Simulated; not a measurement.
# H_O (−1) in a 81-atom cell of Li2O (Fm-3m)

Wanted: the geometry of H_O at charge −1 in Li2O (Fm-3m), and the states that it brings. We take a cell of 81 host atoms with 1 O taken out and 1 H put in.

Program: an electronic-structure code. Level of theory: plane-wave PAW DFT, PBEsol and r2SCAN; relaxation and single points of a defect supercell at fixed charge in a uniform background. Results are calculated unless marked as measured.

Most raw output is cut from this account.

## Step 1: The starting structure

The cell holds 81 atoms: 54 Li, 26 O and 1 H. Its edges and angles: a = 9.712 Å, b = 9.712 Å, c = 9.712 Å, α = 60.0°, β = 60.0°, γ = 60.0°. It derives from Li2O (space group Fm-3m). Nearest the centre at fractional (0.667, 0.333, 0.667): H72 at 0.00 Å, Li62 at 1.98 Å, Li44 at 1.98 Å, Li58 at 1.98 Å, Li40 at 1.98 Å, Li31 at 1.98 Å, Li68 at 1.98 Å, Li34 at 1.98 Å. The cell carries charge −1.

Known beforehand: the electronic dielectric constant, 2.94, and the static one, 7.44, from a response run on this crystal (DFPT, PBEsol) at that run's own cell.

The cell's shortest repeat is 9.7 Å.

## Step 2: Geometry, PBEsol

Random displacements of about 0.05 Å break the site symmetry at the start, so that the relaxation can reach a distorted minimum if there is one. Forces are taken at one point at (¼, ¼, ¼). The cell holds 1 electron more than the neutral one, with a uniform background that keeps it neutral on the whole.

The input, qm1.relax/input.yaml:

```yaml
crystal:
  lattice:
    - [0.0, 6.86718926, 6.86718926]
    - [6.86718926, 0.0, 6.86718926]
    - [6.86718926, 6.86718926, 0.0]
  atoms:
    - { symbol: Li, position: [0.25, 0.25, 0.25] }
    - { symbol: Li, position: [0.08333333, 0.08333333, 0.08333333] }
    - { symbol: O, position: [0.0, 0.0, 0.0] }
    - { symbol: Li, position: [0.25, 0.25, 0.58333333] }
    - { symbol: Li, position: [0.08333333, 0.08333333, 0.41666667] }
    - { symbol: O, position: [0.0, 0.0, 0.33333333] }
    - { symbol: Li, position: [0.25, 0.25, 0.91666667] }
    - { symbol: Li, position: [0.08333333, 0.08333333, 0.75] }
    - { symbol: O, position: [0.0, 0.0, 0.66666667] }
    - { symbol: Li, position: [0.25, 0.58333333, 0.25] }
    - { symbol: Li, position: [0.08333333, 0.41666667, 0.08333333] }
    - { symbol: O, position: [0.0, 0.33333333, 0.0] }
    - { symbol: Li, position: [0.25, 0.58333333, 0.58333333] }
    - { symbol: Li, position: [0.08333333, 0.41666667, 0.41666667] }
    - { symbol: O, position: [0.0, 0.33333333, 0.33333333] }
    - { symbol: Li, position: [0.25, 0.58333333, 0.91666667] }
    - { symbol: Li, position: [0.08333333, 0.41666667, 0.75] }
    - { symbol: O, position: [0.0, 0.33333333, 0.66666667] }
    - { symbol: Li, position: [0.25, 0.91666667, 0.25] }
    - { symbol: Li, position: [0.08333333, 0.75, 0.08333333] }
    - { symbol: O, position: [0.0, 0.66666667, 0.0] }
    - { symbol: Li, position: [0.25, 0.91666667, 0.58333333] }
    - { symbol: Li, position: [0.08333333, 0.75, 0.41666667] }
    - { symbol: O, position: [0.0, 0.66666667, 0.33333333] }
    - { symbol: Li, position: [0.25, 0.91666667, 0.91666667] }
    - { symbol: Li, position: [0.08333333, 0.75, 0.75] }
    - { symbol: O, position: [0.0, 0.66666667, 0.66666667] }
    - { symbol: Li, position: [0.58333333, 0.25, 0.25] }
    - { symbol: Li, position: [0.41666667, 0.08333333, 0.08333333] }
    - { symbol: O, position: [0.33333333, 0.0, 0.0] }
    - { symbol: Li, position: [0.58333333, 0.25, 0.58333333] }
    - { symbol: Li, position: [0.41666667, 0.08333333, 0.41666667] }
    - { symbol: O, position: [0.33333333, 0.0, 0.33333333] }
    - { symbol: Li, position: [0.58333333, 0.25, 0.91666667] }
    - { symbol: Li, position: [0.41666667, 0.08333333, 0.75] }
    - { symbol: O, position: [0.33333333, 0.0, 0.66666667] }
    - { symbol: Li, position: [0.58333333, 0.58333333, 0.25] }
    - { symbol: Li, position: [0.41666667, 0.41666667, 0.08333333] }
    - { symbol: O, position: [0.33333333, 0.33333333, 0.0] }
    - { symbol: Li, position: [0.58333333, 0.58333333, 0.58333333] }
    - { symbol: Li, position: [0.41666667, 0.41666667, 0.41666667] }
    - { symbol: O, position: [0.33333333, 0.33333333, 0.33333333] }
    - { symbol: Li, position: [0.58333333, 0.58333333, 0.91666667] }
    - { symbol: Li, position: [0.41666667, 0.41666667, 0.75] }
    - { symbol: O, position: [0.33333333, 0.33333333, 0.66666667] }
    - { symbol: Li, position: [0.58333333, 0.91666667, 0.25] }
    - { symbol: Li, position: [0.41666667, 0.75, 0.08333333] }
    - { symbol: O, position: [0.33333333, 0.66666667, 0.0] }
    - { symbol: Li, position: [0.58333333, 0.91666667, 0.58333333] }
    - { symbol: Li, position: [0.41666667, 0.75, 0.41666667] }
    - { symbol: O, position: [0.33333333, 0.66666667, 0.33333333] }
    - { symbol: Li, position: [0.58333333, 0.91666667, 0.91666667] }
    - { symbol: Li, position: [0.41666667, 0.75, 0.75] }
    - { symbol: O, position: [0.33333333, 0.66666667, 0.66666667] }
    - { symbol: Li, position: [0.91666667, 0.25, 0.25] }
    - { symbol: Li, position: [0.75, 0.08333333, 0.08333333] }
    - { symbol: O, position: [0.66666667, 0.0, 0.0] }
    - { symbol: Li, position: [0.91666667, 0.25, 0.58333333] }
    - { symbol: Li, position: [0.75, 0.08333333, 0.41666667] }
    - { symbol: O, position: [0.66666667, 0.0, 0.33333333] }
    - { symbol: Li, position: [0.91666667, 0.25, 0.91666667] }
    - { symbol: Li, position: [0.75, 0.08333333, 0.75] }
    - { symbol: O, position: [0.66666667, 0.0, 0.66666667] }
    - { symbol: Li, position: [0.91666667, 0.58333333, 0.25] }
    - { symbol: Li, position: [0.75, 0.41666667, 0.08333333] }
    - { symbol: O, position: [0.66666667, 0.33333333, 0.0] }
    - { symbol: Li, position: [0.91666667, 0.58333333, 0.58333333] }
    - { symbol: Li, position: [0.75, 0.41666667, 0.41666667] }
    - { symbol: O, position: [0.66666667, 0.33333333, 0.33333333] }
    - { symbol: Li, position: [0.91666667, 0.58333333, 0.91666667] }
    - { symbol: Li, position: [0.75, 0.41666667, 0.75] }
    - { symbol: H, position: [0.66666667, 0.33333333, 0.66666667] }
    - { symbol: Li, position: [0.91666667, 0.91666667, 0.25] }
    - { symbol: Li, position: [0.75, 0.75, 0.08333333] }
    - { symbol: O, position: [0.66666667, 0.66666667, 0.0] }
    - { symbol: Li, position: [0.91666667, 0.91666667, 0.58333333] }
    - { symbol: Li, position: [0.75, 0.75, 0.41666667] }
    - { symbol: O, position: [0.66666667, 0.66666667, 0.33333333] }
    - { symbol: Li, position: [0.91666667, 0.91666667, 0.91666667] }
    - { symbol: Li, position: [0.75, 0.75, 0.75] }
    - { symbol: O, position: [0.66666667, 0.66666667, 0.66666667] }
  host:
    repeats: [3, 3, 3]
    atoms:
      - { symbol: Li, position: [0.75, 0.75, 0.75] }
      - { symbol: Li, position: [0.25, 0.25, 0.25] }
      - { symbol: O, position: [0.0, 0.0, 0.0] }
total_charge: -1
basis:
  ecutwfc: 420
  xc_grid: 2
hamiltonian:
  xc: pbesol
  pseudopotentials: { kind: paw, paw: { folder: soft_1 }, xc_functional: pbe }
kpoints:
  mp_grid: { grid: [1, 1, 1], shift: [0.25, 0.25, 0.25] }
scf:
  occupations: { method: fixed }
  max_iter: 80
output:
  forces: true
  charged_corrections:
    epsilon: 2.94
    static_epsilon: 7.44
    defect_position: [0.666667, 0.333333, 0.666667]
relax:
  f_tol: 0.02
  max_steps: 80
  random_displacement: { amplitude: 0.05, seed: 1299 }
checkpoint:
  write: "../qm1.relax.run"
  compress: false
  write_wavefunctions: true
  write_every: 100000
```

The run is started by

```console
$ dft run input.yaml --threads 4 --pin off --max-ram 7536MiB --backend cpu --events-out ev --progress --plain --runs-dir out
```

Elapsed: 2.5 min, on 4 threads of Arm Neoverse V1, shared host; peak memory 1.2 GiB.

The steps of the relaxation (22 of 25):

```
step  energy less that of the first step (eV)  largest force component (eV/Å)
   1                                   0.0000                          0.9913
   2                                  -0.6899                          0.3459
   3                                  -1.0374                          0.2570
   4                                  -1.1922                          0.3293
   6                                  -1.3663                          0.3562
   7                                  -1.3893                          0.0954
   8                                  -1.3905                          0.0617
   9                                  -1.3966                          0.0198
  10                                  -1.3968                          0.0200
  11                                  -1.3973                          0.0150
  12                                  -1.3976                          0.0118
  14                                  -1.4084                          0.1580
  15                                  -1.4481                          0.3240
  16                                  -1.5437                          0.5104
  17                                  -1.7200                          0.7162
  18                                  -1.9544                          0.8922
  19                                  -2.2260                          0.9410
  20                                  -2.4947                          0.7875
  22                                  -2.8255                          0.1755
  23                                  -2.8392                          0.1525
  24                                  -2.8601                          0.0159
  25                                  -2.8601                          0.0159
```

The atoms that moved most (Å, from the sites as typed, ahead of the random displacement, the mean shift of all atoms taken out):

```
atom      dx      dy      dz  length
 H72   2.142   0.003   0.003   2.142
 O39  -0.017   0.000  -0.139   0.140
 O81  -0.015  -0.001   0.139   0.140
 O54  -0.016  -0.139   0.000   0.140
 O66  -0.015   0.138  -0.001   0.139
Li43  -0.064  -0.045  -0.045   0.090
Li68  -0.065  -0.045   0.043   0.090
Li62  -0.066   0.043  -0.044   0.090
```

The largest force component ends at 0.0159 eV/Å, within the tolerance of 0.02 eV/Å. The energy fell by 2.86 eV, counted from the randomly displaced start.

Neighbours of H72 at the end:

```
atom  distance (Å)
Li71         1.849
Li40         1.852
Li34         1.853
Li44         1.859
Li43         1.978
Li38         1.983
Li53         1.983
Li16         1.986
```

## Step 3: Single point on the relaxed structure

Defect states can disperse in a cell of this size, so the energy is taken again at a 2×2×2 shifted mesh, on the relaxed structure. This run also reports how far each state near the gap is spread.

The sampling is now a 2×2×2 shifted mesh.

The input, qm1.point/input.yaml:

```yaml
crystal:
  checkpoint: "../qm1.relax.run"
  host: checkpoint
total_charge: -1
basis:
  ecutwfc: 420
  xc_grid: 2
hamiltonian:
  xc: pbesol
  pseudopotentials: { kind: paw, paw: { folder: soft_1 }, xc_functional: pbe }
kpoints:
  mp_grid: { grid: [2, 2, 2], shift: [0.5, 0.5, 0.5] }
scf:
  occupations: { method: fermi_dirac, width: 0.01 }
  max_iter: 80
output:
  forces: true
  eigenvalues: true
  charged_corrections:
    epsilon: 2.94
    static_epsilon: 7.44
    defect_position: [0.666667, 0.333333, 0.666667]
  eigenstates: { localisation: true }
  populations: true
  band_densities: [{ bands: [v1, v1] }, { bands: [c1, c1] }]
  write_density: true
  write_potential: true
  volumetric_format: npy
checkpoint:
  read: "../qm1.relax.run"
  write: "../qm1.point.run"
  compress: false
  write_wavefunctions: false
  write_every: 100000
```

The job ended after 67 s (4 threads; peak memory 3 GiB).

Under PBEsol at a 2×2×2 shifted mesh the largest force component on this structure is 0.03 eV/Å.

States next to the filling edge at the first k-point, on the run's own zero (eigenstates.tsv). The participation number counts the atoms that a state is spread over, of 81; bands count from 0.

```
spin  band  energy (eV)  occupation  participation  largest share on  share
both   154        2.555        2.00           28.0               O21   0.07
both   155        2.558        2.00           27.7               O33   0.07
both   156        2.736        2.00           29.8               O48   0.06
both   157        2.738        2.00           29.9               O66   0.06
both   158        3.960        2.00            7.3               H72   0.32
both   159        6.004        2.00           14.5              Li31   0.11
both   160        8.295        0.00           70.5              Li71   0.03
both   161        8.353        0.00           66.5              Li58   0.03
both   162        8.408        0.00           73.5              Li68   0.02
both   163        8.493        0.00           64.2              Li58   0.04
both   164        8.684        0.00           46.7              Li68   0.05
```

Under PBEsol at the first k-point of a 2×2×2 shifted mesh, the highest filled state is spread over 15 of 81 atoms, and the lowest empty one, 2.29 eV above it, is spread over 71 of 81 atoms.

Löwdin populations of the atoms near the centre, and their excess over far atoms of the same element, which can also hold differences between inequivalent host sites (the log counts sites from 0):

```
atom  distance from the centre (Å)  electrons  excess
Li40                          2.00      2.371   0.086
Li71                          2.00      2.371   0.085
Li34                          2.01      2.371   0.086
Li44                          2.01      2.371   0.086
Li58                          2.06      2.418   0.132
Li68                          2.07      2.417   0.131
Li31                          2.07      2.419   0.134
Li62                          2.07      2.417   0.131
```

Smooth density of the highest filled band in the ac plane at fractional y = 0.333, through the centre, with atoms of O within 0.45 Å of it.

Ten steps, logarithmic in the rise over the least value, from '0' (0.00 Å⁻³) to '9' (0.11 Å⁻³), each cell a mean:
```
110000112441133204522110001
000000010011023310110000000
000000000001111101110000000
000000000012344344432100000
000000000013566666665310000
011111002203678888887631121
232222224632578999998763255
664322356872478999999875268
665322346674257999999986337
313322223222136899999987412
000111111100013689999987520
000000000000000357889887520
000000000000000024677765310
100000000000000123234443123
510000000000000037631110257
631000001100000016862000258
664200001210000136742100123
354310000000000124541000000
123321000000000012332000000
012211000000000001121000000
000100000000000000011000000
000000012100000121000000000
000000125410110145311000000
110001136740122037642100001
```
Columns run along a (9.7 Å), rows up along c (9.7 Å). Atoms in or near the plane, at fractional coordinates: O at (0.00, 0.00), O at (0.00, 0.33), O at (0.00, 0.66), O at (0.32, 0.01), O at (0.34, 0.33), O at (0.33, 0.66), O at (0.68, 0.01), O at (0.67, 0.33).

Smooth density of the lowest empty band in the ac plane at fractional y = 0.333, through the centre, with atoms of O within 0.45 Å of it.

Values in units of 1e-2 Å⁻³, 13 rows by 16 columns, each cell a mean:
```
0.6 0.1 0.1 0.2 0.1 0.9 0.5 0.0 0.0 0.0 0.7 0.6 0.1 0.2 0.2 0.2
0.1 0.1 0.2 0.3 0.3 0.2 0.1 0.1 0.1 0.0 0.1 0.1 0.1 0.3 0.3 0.2
0.2 0.3 0.3 0.2 0.2 0.2 0.3 0.4 0.3 0.2 0.2 0.4 0.4 0.3 0.2 0.2
0.4 0.2 0.2 0.1 0.2 0.7 0.2 0.3 0.4 0.3 0.2 0.4 0.5 0.3 0.1 0.5
1.5 0.2 0.2 0.2 0.3 1.5 0.9 0.2 0.4 0.4 0.2 0.2 0.4 0.5 0.2 1.3
0.2 0.1 0.2 0.3 0.2 0.1 0.1 0.2 0.3 0.4 0.4 0.4 0.4 0.4 0.3 0.2
0.2 0.3 0.3 0.2 0.2 0.2 0.3 0.4 0.3 0.2 0.3 0.5 0.6 0.4 0.2 0.2
0.2 0.2 0.3 0.1 0.1 0.2 0.2 0.4 0.2 0.1 0.3 0.2 0.4 0.4 0.1 0.4
1.0 0.1 0.2 0.2 0.4 1.2 0.3 0.2 0.2 0.2 1.3 1.0 0.1 0.3 0.1 1.2
0.2 0.1 0.2 0.3 0.2 0.3 0.2 0.1 0.3 0.2 0.2 0.2 0.1 0.3 0.3 0.2
0.2 0.1 0.2 0.3 0.3 0.2 0.2 0.2 0.3 0.3 0.2 0.1 0.2 0.3 0.3 0.3
0.2 0.2 0.1 0.1 0.1 0.1 0.2 0.3 0.2 0.1 0.1 0.1 0.1 0.2 0.1 0.1
0.9 0.1 0.1 0.1 0.4 1.2 0.3 0.1 0.1 0.2 1.1 0.5 0.1 0.1 0.1 0.7
```
Columns run along a (9.7 Å), rows up along c (9.7 Å). Atoms in or near the plane, at fractional coordinates: O at (0.00, 0.00), O at (0.00, 0.33), O at (0.00, 0.66), O at (0.32, 0.01), O at (0.34, 0.33), O at (0.33, 0.66), O at (0.68, 0.01), O at (0.67, 0.33).

[end of part 1 of 2]

[Logs are printed without paths, hosts, clocks, repeated set-up lines and the standing remarks that a program may print on its own settings, such as how far it seeks lower states.]

[Hosts, paths, dates, database ids (printed as entryN), source tags and the programs' standing remarks are cut or masked in the printed files.]

[A defect's name tells the site on which it was built; relaxed atoms can leave that site.]

[For some hosts the program warned that the k-mesh of the response run may be too coarse for force constants and the static dielectric constant; such warnings are not shown here.]
